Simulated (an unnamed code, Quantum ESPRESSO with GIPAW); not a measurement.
# From a field gradient to a quadrupolar line: 39K in KSO2F

A plane-wave PAW calculation (PBEsol, the unnamed code) gives this electric field gradient, in 10²¹ V/m² and Cartesian axes, at one K site of KSO2F (atom 1; KF3O6; site symmetry m):

```
     -0.8670        0.0000       -0.3223
      0.0000        0.4883        0.0000
     -0.3223        0.0000        0.3787
```

39K has spin 3/2, Q = 0.0603 barn and |γ|/2π = 1.9893 MHz/T. The cell is the P2_1/m form of a database entry, atoms relaxed, static and at 0 K. The PAW files were made for PBE.

**Task.** Find C_Q, η_Q and ν_Q, and the shift and width of the central transition under fast MAS at 11.7 T and 18.8 T.

1. The tensor is symmetric and traceless. Its eigenvalues, ordered by size, are V_xx = 0.4571, V_yy = 0.4883 and V_zz = -0.9454.

2. η_Q = (V_xx − V_yy)/V_zz = 0.033.

3. C_Q = eQV_zz/h. One unit of 10²¹ V/m² with one barn gives 24.18 MHz, so C_Q = 24.18 × 0.0603 × −0.9454 = -1.379 MHz. A spectrum shows its size, not its sign.

4. ν_Q = 3C_Q/[2I(2I−1)] = 0.689 MHz in size, and P_Q = |C_Q|√(1 + η²/3) = 1.379 MHz.

5. The resonances lie at ν0 = 23.28 and 37.40 MHz, so ν_Q/ν0 is 0.030 at most and second order holds. The centre of gravity moves by δ_Q = −(3/40)(P_Q/ν0)² F × 10⁶ ppm, with F = [I(I+1) − 3/4]/[I²(2I−1)²] = 0.3333: -87.7 ppm at 11.7 T and -34.0 ppm at 18.8 T.

6. Summing the second-order term over orientations gives a full width of 190 ppm (4.4 kHz) and 73.6 ppm (2.8 kHz). In ppm both fall as 1/B²: (11.7/18.8)² = 0.387. The spinning rate must pass the static width for this shape to show cleanly.

The run (unnamed code, SCF and fields at the nuclei, PBEsol, KSO2F, 10 atoms, k-mesh 4×3×3, cutoff 420 eV) took 1.5 s on 4 threads of Arm Neoverse V1, shared host.

[Banner, clock, file and message-heading lines were taken out of the pw.x and gipaw.x logs.]

[Logs are printed without paths, hosts, clocks, repeated set-up lines and the standing remarks that a program may print on its own settings, such as how far it seeks lower states.]

[Hosts, paths, dates, database ids (printed as entryN), source tags and the programs' standing remarks are cut or masked in the printed files.]

[This study's Quantum ESPRESSO runs used a patched development version (8.0dev).]
